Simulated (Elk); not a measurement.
# Electronic structure of magnetic BaMn2P2

Aim: the bands and densities of states of BaMn2P2 in the lowest state of several starts.

Method: PBE; all-electron APW+lo, Dirac cores, scalar-relativistic bands, in Elk 11.2.3 (patched build).

## (1) Set-up

It takes space group I4/mmm (No. 139, tetragonal). Conventional cell: a = 4.037 Å, b = 4.037 Å, c = 13.061 Å, α = 90.00°, β = 90.00°, γ = 90.00°. Nearest to Ba lie 8 P at 3.41 Å. Nearest to Mn lie 4 P at 2.46 Å. Nearest to P lie 4 Mn at 2.46 Å and 4 Ba at 3.41 Å. Farther neighbours are not listed.

## (2) The magnetic state

Bands and densities of states are read from a converged potential, so the magnetic state comes first.

This is the lowest of the starts that converged (antiferro +-).

The last three numbers of an atom's line are a seed field in its sphere. It points against the wanted moment and shrinks by the factor reducebf each loop.

The input, elk.in:

```
tasks
  0

xctype
  20

rgkmax
  7.0

nempty
  8

swidth
  0.001837

reducebf
  0.5

epsengy
  1e-05

maxscl
  100

lmaxi
  3

spinpol
  .true.

sppath
  './'

avec
  -3.81441218256 3.81441218256 12.34085645687
  3.81441218256 -3.81441218256 12.34085645687
  3.81441218256 3.81441218256 -12.34085645687

atoms
  3
  'Ba.in'
  1
  0.0000000000 0.0000000000 0.0000000000   0.000000 0.000000 0.000000
  'Mn.in'
  2
  0.7500000000 0.2500000000 0.5000000000   0.000000 0.000000 -0.175000
  0.2500000000 0.7500000000 0.5000000000   0.000000 0.000000 0.175000
  'P.in'
  2
  0.3570000000 0.3570000000 0.0000000000   0.000000 0.000000 0.000000
  0.6430000000 0.6430000000 0.0000000000   0.000000 0.000000 0.000000

ngridk
  16 16 16
```

Launch:

```sh
$ OMP_NUM_THREADS=16 elk
```

Numbers of over 12 decimals in the logs are rounded to 6 here.

Log:

```text
Warning(init1): few empty states an atom for a second variation :    8.000000000
 they are its basis, with spin, DFT+U, afieldc (12 by default), in Hartree-Fock and RDMFT; 30 and more for pressures
Warning(gndstate): core states of species 3 leak from the muffin-tin :   0.3209798411E-03

--- INFO.OUT ---
┌─────────────────────────┐
│ Elk code version 11.2.3 │
└─────────────────────────┘

All units are atomic (Hartree, Bohr, etc.)

┌─────────────────────────────────────────────────┐
│ Ground-state run starting from atomic densities │
└─────────────────────────────────────────────────┘

Lattice vectors :
  -3.814412183       3.814412183       12.34085646
   3.814412183      -3.814412183       12.34085646
   3.814412183       3.814412183      -12.34085646

Species : 1 (Ba)
 parameters loaded from : Ba.in
 name : barium
 nuclear charge    :   -56.00000000
 electronic charge :    56.00000000
 atomic mass :    250331.8071
 muffin-tin radius :    2.800000000
 number of radial points in muffin-tin :   1393
 inner part over the whole radius :   0.9950032293E-02
 number on inner part of muffin-tin    :    996
 approximate nuclear radius :   0.9171481901E-04
 number of mesh points to nuclear radius :    504
 atomic positions (lattice), magnetic fields (Cartesian) :
  1 :   0.00000000  0.00000000  0.00000000    0.00000000  0.00000000  0.00000000

Species : 2 (Mn)
 parameters loaded from : Mn.in
 name : manganese
 nuclear charge    :   -25.00000000
 electronic charge :    25.00000000
 atomic mass :    100145.9370
 muffin-tin radius :    2.394485835
 number of radial points in muffin-tin :    993
 inner part over the whole radius :   0.9960488232E-02
 number on inner part of muffin-tin    :    700
 approximate nuclear radius :   0.7074591925E-04
 number of mesh points to nuclear radius :    330
 atomic positions (lattice), magnetic fields (Cartesian) :
  1 :  -0.25000000  0.25000000  0.50000000    0.00000000  0.00000000 -0.17500000
  2 :   0.25000000 -0.25000000  0.50000000    0.00000000  0.00000000  0.17500000

Species : 3 (P)
 parameters loaded from : P.in
 name : phosphorus
 nuclear charge    :   -15.00000000
 electronic charge :    15.00000000
 atomic mass :    56461.71230
 muffin-tin radius :    2.194945349
 number of radial points in muffin-tin :    793
 inner part over the whole radius :   0.9994275436E-02
 number on inner part of muffin-tin    :    554
 approximate nuclear radius :   0.6081821256E-04
 number of mesh points to nuclear radius :    248
 atomic positions (lattice), magnetic fields (Cartesian) :
  1 :   0.35700000  0.35700000  0.00000000    0.00000000  0.00000000  0.00000000
  2 :  -0.35700000 -0.35700000  0.00000000    0.00000000  0.00000000  0.00000000

Total number of atoms per unit cell :    5
Total muffin-tin volume :    295.5585986
 ratio of muffin-tin to unit cell volume :   0.4115125315

Spin treatment :
 spin-polarised
 global magnetic field (Cartesian) :    0.000000000       0.000000000       0.000000000
 collinear magnetisation in z-direction

Number of Bravais lattice symmetries :   16
Number of crystal symmetries         :   16
Crystal has inversion symmetry
Real symmetric eigensolver will be used

k-point grid :     16    16    16
k-point offset :    0.000000000       0.000000000       0.000000000
k-point set is reduced with full crystal symmetry group
Total number of k-points :      349

Muffin-tin radius times maximum |G+k| :    7.000000000
 using average radius
Maximum |G+k| for APW functions       :    2.921813351
Maximum (1/2)|G+k|²                   :    4.268496629
Maximum |G| for potential and density :    12.00000000
Constant for pseudocharge density :    8
 order of it for each species :   15  15  15
 order of it for pair densities of each species (exact exchange by exxq0 0: 15) :   13  10   7
Radial integration step length :    1

G-vector grid sizes :     54    54    54
Number of G-vectors :    20955

Maximum angular momentum used for
 APW functions            :    8
 outer part of muffin-tin :    6
 inner part of muffin-tin :    3

Number of empty states         :     40
Total number of valence states :    142
Total number of core states    :     76

Third-order local-orbitals added for an l without core states : T
Total number of local-orbitals :     74

Exchange-correlation functional :     20     0     0
 Perdew-Burke-Ernzerhof, Phys. Rev. Lett. 77, 3865 (1996)
 gradient requirement :    1
 generalised gradient approximation (GGA)

Smearing type :    3
 Fermi-Dirac
Smearing width :   0.1837000000E-02
Effective electronic temperature (K) :    580.0787206

Mixing type :    3
 Broyden mixing, J. Phys. A: Math. Gen. 17, L317 (1984)

Kohn-Sham potential initialised from atomic data

┌──────────────────────────────┐
│ Self-consistent loop started │
└──────────────────────────────┘

┌─────────────────┐
│ Loop number : 1 │
└─────────────────┘

Energies :
 Fermi                       :     0.128247
 sum of occupied eigenvalues :     -6749.0030788918
 electron kinetic            :      11720.201130019
 core electron kinetic       :      11201.220504847
 Coulomb                     :     -22512.808607753
 Coulomb potential           :     -18000.293056952
 nuclear-nuclear             :     -1174.3519045120
 electron-nuclear            :     -24700.705710589
 Hartree                     :      3362.2490073483
 Madelung                    :     -13512.662079276
 xc potential                :     -468.64470302857
 xc effective B-field        :    -0.307713
 external B-field            :      0.000000
 exchange                    :     -343.04644259066
 correlation                 :     -6.504941
 electron entropic           :    -0.50604201404575E-03
 total energy                :     -11142.159367322
 (external B-field energy excluded from total)

Density of states at Fermi energy :    39.85062774
 (states/Hartree/unit cell)

Estimated indirect band gap :   0.3440874695E-03
 from k-point 293 to k-point 334
Estimated direct band gap   :   0.4432270714E-02
 at k-point 293

Charges :
 core                        :    76.00000000
 valence                     :    60.00000000
 interstitial                :    7.818603573
 muffin-tins (core leakage)
  species : 1 (Ba)
   atom 1                    :    53.50886104     (  0.5121695693E-05)
  species : 2 (Mn)
   atom 1                    :    23.94588652     ( -0.2245446211E-06)
   atom 2                    :    23.94588652     ( -0.2245446211E-06)
  species : 3 (P)
   atom 1                    :    13.39038118     (  0.3233913646E-03)
   atom 2                    :    13.39038118     (  0.3233913646E-03)
 total in muffin-tins        :    128.1813964
 total calculated charge     :    135.9991442
 total charge                :    136.0000000
 error                       :   0.8557829013E-03

Moments :
 interstitial                :  -0.6355352858E-17
 muffin-tins
  species : 1 (Ba)
   atom 1                    :   0.1181647356E-21
  species : 2 (Mn)
   atom 1                    :    2.874236235
   atom 2                    :   -2.874236235
  species : 3 (P)
   atom 1                    :  -0.9771344531E-21
   atom 2                    :   0.9771344531E-21
 total in muffin-tins        :    0.000000000
 total moment                :  -0.6355352858E-17

[... earlier loops left out ...]

┌──────────────────┐
│ Loop number : 19 │
└──────────────────┘

Energies :
 Fermi                       :     0.263077
 sum of occupied eigenvalues :     -6734.6607085784
 electron kinetic            :      11720.862379703
 core electron kinetic       :      11200.626379152
 Coulomb                     :     -22512.377758548
 Coulomb potential           :     -18000.638974800
 nuclear-nuclear             :     -1174.3519045120
 electron-nuclear            :     -24699.291269654
 Hartree                     :      3361.2654156184
 Madelung                    :     -13512.058271148
 xc potential                :     -454.44951484847
 xc effective B-field        :    -0.434598
 external B-field            :      0.000000
 exchange                    :     -342.99792998925
 correlation                 :     -6.497840
 electron entropic           :    -0.93432485549722E-04
 total energy                :     -11141.011242567
 (external B-field energy excluded from total)

Density of states at Fermi energy :    5.921521657
 (states/Hartree/unit cell)

Estimated indirect band gap :   0.3936120779E-02
 from k-point 1 to k-point 319
Estimated direct band gap   :   0.8263569692E-02
 at k-point 319

Charges :
 core                        :    76.00000000
 valence                     :    60.00000000
 interstitial                :    8.040548308
 muffin-tins (core leakage)
  species : 1 (Ba)
   atom 1                    :    53.68174849     (  0.5042953831E-05)
  species : 2 (Mn)
   atom 1                    :    23.77568656     ( -0.2245447224E-06)
   atom 2                    :    23.77568656     ( -0.2245447224E-06)
  species : 3 (P)
   atom 1                    :    13.36316505     (  0.3209798411E-03)
   atom 2                    :    13.36316505     (  0.3209798411E-03)
 total in muffin-tins        :    127.9594517
 total calculated charge     :    135.9991512
 total charge                :    136.0000000
 error                       :   0.8488339210E-03

Moments :
 interstitial                :  -0.1781218093E-16
 muffin-tins
  species : 1 (Ba)
   atom 1                    :  -0.4255249811E-22
  species : 2 (Mn)
   atom 1                    :    3.410500924
   atom 2                    :   -3.410500924
  species : 3 (P)
   atom 1                    :   0.6348881030E-20
   atom 2                    :  -0.6348881030E-20
 total in muffin-tins        :    0.000000000
 total moment                :  -0.1781218093E-16

┌──────────────────────────────┐
│ Self-consistent loop stopped │
└──────────────────────────────┘

Warning : core states of species 3 leak from the muffin-tin :   0.3209798411E-03

Wrote STATE.OUT
```

Run time: 10 min. Hardware: 16 threads of Arm Neoverse V1, shared host; peak memory 2 GiB.

Spin moment in the muffin-tin sphere by atom:

```tsv
atom	spin moment in the muffin-tin sphere (μB)
Ba1	0.00
Mn2	3.41
Mn3	-3.41
P4	0.00
P5	0.00
```

Read from the output:

| Quantity | Value |
| --- | --- |
| density of states at the Fermi level | 0.2176 states/eV/cell |
| moment between the spheres | 0 μB |
| magnetization | 0 μB |
| final state | antiferromagnetic |

## (3) Bands and density of states

The potential is kept. Point names follow a standard table for this cell's lattice and can differ from other conventions. The density of states is interpolated from the levels on the mesh (so its value at the Fermi level can differ from the smeared one of the ground-state run), and the bands are solved anew along a path of special points.

Edit elk.in of step 2 so:

```diff
@@ -1,3 +1,7 @@
 tasks
-  0
+  10
+  20
+  15
+  33
+  73
 
@@ -45,4 +49,4 @@
   2
-  0.7500000000 0.2500000000 0.5000000000   0.000000 0.000000 -0.175000
-  0.2500000000 0.7500000000 0.5000000000   0.000000 0.000000 0.175000
+  0.7500000000 0.2500000000 0.5000000000   0.000000 0.000000 -0.000175
+  0.2500000000 0.7500000000 0.5000000000   0.000000 0.000000 0.000175
   'P.in'
@@ -54 +58,22 @@
   16 16 16
+
+wplot
+  300 60 1
+  -0.35000 0.25000
+
+plot1d
+  7 84
+  0.00000000 0.00000000 0.00000000
+  0.00000000 0.00000000 0.50000000
+  0.25000000 0.25000000 0.25000000
+  0.00000000 0.50000000 0.00000000
+  0.00000000 0.00000000 0.00000000
+  0.50000000 0.50000000 -0.50000000
+  0.27388387 0.72611613 -0.27388387
+
+plot3d
+  0 0 0
+  1 0 0
+  0 1 0
+  0 0 1
+  36 36 36
```

Launch:

```sh
$ OMP_NUM_THREADS=16 elk
```

Log:

```text
┌─────────────────────────────────┐
│ Elk code version 11.2.3 started │
└─────────────────────────────────┘

Info(readinput): the functional depends on the density's gradient
 muffin-tin radial points multiplied by    2.00000
 (not where nrmtscf is given)

┌───────────────────┐
│ Current task : 10 │
└───────────────────┘
Info(checkmt): changed muffin-tin radius of species 2 (Mn) from   2.4000 to   2.3945
Info(checkmt): changed muffin-tin radius of species 3 (P) from   2.2000 to   2.1949

Info(writedos):
 Total density of states written to TDOS.OUT

 Partial density of states written to PDOS_Sss_Aaaaa.OUT
 for all species and atoms

 Spin-quantisation axis :    0.000000000       0.000000000       1.000000000

 Eigenvalues of a random matrix symmetrised with the site
 symmetries in the Yₗₘ basis written to ELMIREP.OUT for all
 species and atoms. Degenerate eigenvalues correspond to
 irreducible representations of each site symmetry group

 Interstitial density of states written to IDOS.OUT

 Fermi energy is at zero in plots

 DOS units are states/Hartree/unit cell

┌───────────────────┐
│ Current task : 20 │
└───────────────────┘

Info(bandstr):
 Band structure plot written to BAND.OUT

 Fermi energy is at zero in plot

 Vertex location lines written to BANDLINES.OUT

┌───────────────────┐
│ Current task : 15 │
└───────────────────┘

Warning(init1): few empty states an atom for a second variation :    8.000000000
 they are its basis, with spin, DFT+U, afieldc (12 by default), in Hartree-Fock and RDMFT; 30 and more for pressures

Info(writelsj):
 muffin-tin L, S and J expectation values written to LSJ.OUT

┌───────────────────┐
│ Current task : 33 │
└───────────────────┘

Info(rhoplot): 3D density plot written to RHO3D.OUT

┌───────────────────┐
│ Current task : 73 │
└───────────────────┘

Info(vecplot):
 3D magnetisation density written to MAG3D.OUT

┌──────────────────┐
│ Elk code stopped │
└──────────────────┘
```

The job ended after 7.1 min (16 threads; peak memory 2.7 GiB).

Electronic bands along the path, in eV, zero at the Fermi level; # counts the bands kept:

```tsv
point	up #9	up #10	up #11	up #12	down #9	down #10	down #11	down #12
Γ	-0.21	-0.21	-0.06	0.32	-0.21	-0.21	-0.06	0.32
halfway	-1.48	-1.09	-0.40	0.27	-1.48	-1.09	-0.40	0.27
X	-1.76	-1.75	-1.70	0.11	-1.76	-1.75	-1.70	0.11
0.40 of the way	-1.85	-1.79	-1.62	0.16	-1.85	-1.79	-1.62	0.16
P	-1.94	-1.84	-1.55	0.28	-1.94	-1.84	-1.55	0.28
halfway	-1.81	-1.59	-0.98	0.50	-1.81	-1.59	-0.98	0.50
N	-1.50	-1.02	-0.76	0.47	-1.50	-1.02	-0.76	0.47
halfway	-1.26	-0.52	-0.47	0.58	-1.26	-0.52	-0.47	0.58
Γ	-0.21	-0.21	-0.06	0.32	-0.21	-0.21	-0.06	0.32
halfway	-0.54	-0.18	-0.18	0.05	-0.54	-0.18	-0.18	0.05
M	-1.29	-0.15	-0.15	0.21	-1.29	-0.15	-0.15	0.21
halfway	-1.10	-0.91	-0.35	0.61	-1.10	-0.91	-0.35	0.61
S	-1.60	-0.91	-0.79	0.56	-1.60	-0.91	-0.79	0.56
```

The density of states has structure finer than the step of the table below, so its rows give means over 1 eV, whole bins alone (the curve runs from -9.52 to 6.75 eV). Peaks (eV: height): up = down -3.6: 6.83, -2.3: 4.36, 0.5: 4.40, 1.5: 4.12; Ba1 p up -4.3: 0.0327, -3.6: 0.0692, -3.2: 0.0371, 5.8: 0.029; Ba1 p down -4.3: 0.0327, -3.6: 0.0692, -3.2: 0.0371, 5.8: 0.029; Mn2 d up -3.6: 3.05, -3.2: 1.22, -2.9: 1.27, -2.3: 2.68; Mn2 d down 0.5: 2.72, 0.8: 1.45, 1.5: 2.35, 1.9: 1.44.

Table of density of states by energy, zero at the Fermi level; means over each step; values in states/eV/cell:

```tsv
energy (eV)	up = down	Ba1 p up	Ba1 p down	Mn2 d up	Mn2 d down	P4 p up	P4 p down
-6	0	0	0	0	0	0	0
-5	1.00	0.00897	0.00897	0.120	0.0328	0.120	0.120
-4	2.46	0.0267	0.0267	0.828	0.0700	0.275	0.275
-3	2.56	0.0219	0.0219	0.953	0.112	0.279	0.279
-2	2.77	0.0121	0.0121	1.44	0.253	0.159	0.159
-1	1.89	0.00834	0.00834	0.710	0.309	0.141	0.141
0	0.950	0.00265	0.00265	0.160	0.449	0.0337	0.0337
1	2.81	0.0124	0.0124	0.188	1.60	0.0569	0.0569
2	1.92	0.00623	0.00623	0.0908	0.964	0.0842	0.0842
3	1.23	0.00758	0.00758	0.0485	0.224	0.0335	0.0335
4	2.28	0.0171	0.0171	0.0662	0.239	0.0580	0.0580
5	2.01	0.0181	0.0181	0.0494	0.142	0.0963	0.0963
6	1.39	0.0213	0.0213	0.0411	0.100	0.0764	0.0764
```

## (4) Results

```
state          : antiferromagnetic
largest moment : 3.41 μB
```

Right at the Fermi level (the table gives means over its steps) the density of states is 0.0084 states/eV a cell for spin up and 0.0084 for spin down. Within the window shown, the centres of the Mn2 d states of the two spins lie 3.0 eV apart, a rough measure of the splitting of the spins. The state is the lowest of the starts that converged. These are Kohn–Sham levels without spin–orbit coupling.

[Logs and program files are shortened in this print: banners, set-up blocks, solver, clock and traceback lines can be left out without a mark of their own.]

[Logs are printed without paths, hosts, clocks, repeated set-up lines and the standing remarks that a program may print on its own settings, such as how far it seeks lower states.]

[Hosts, paths, dates, database ids (printed as entryN), source tags and the programs' standing remarks are cut or masked in the printed files.]

[Where a cell is said to come from a database of computed structures, the database is the Materials Project.]
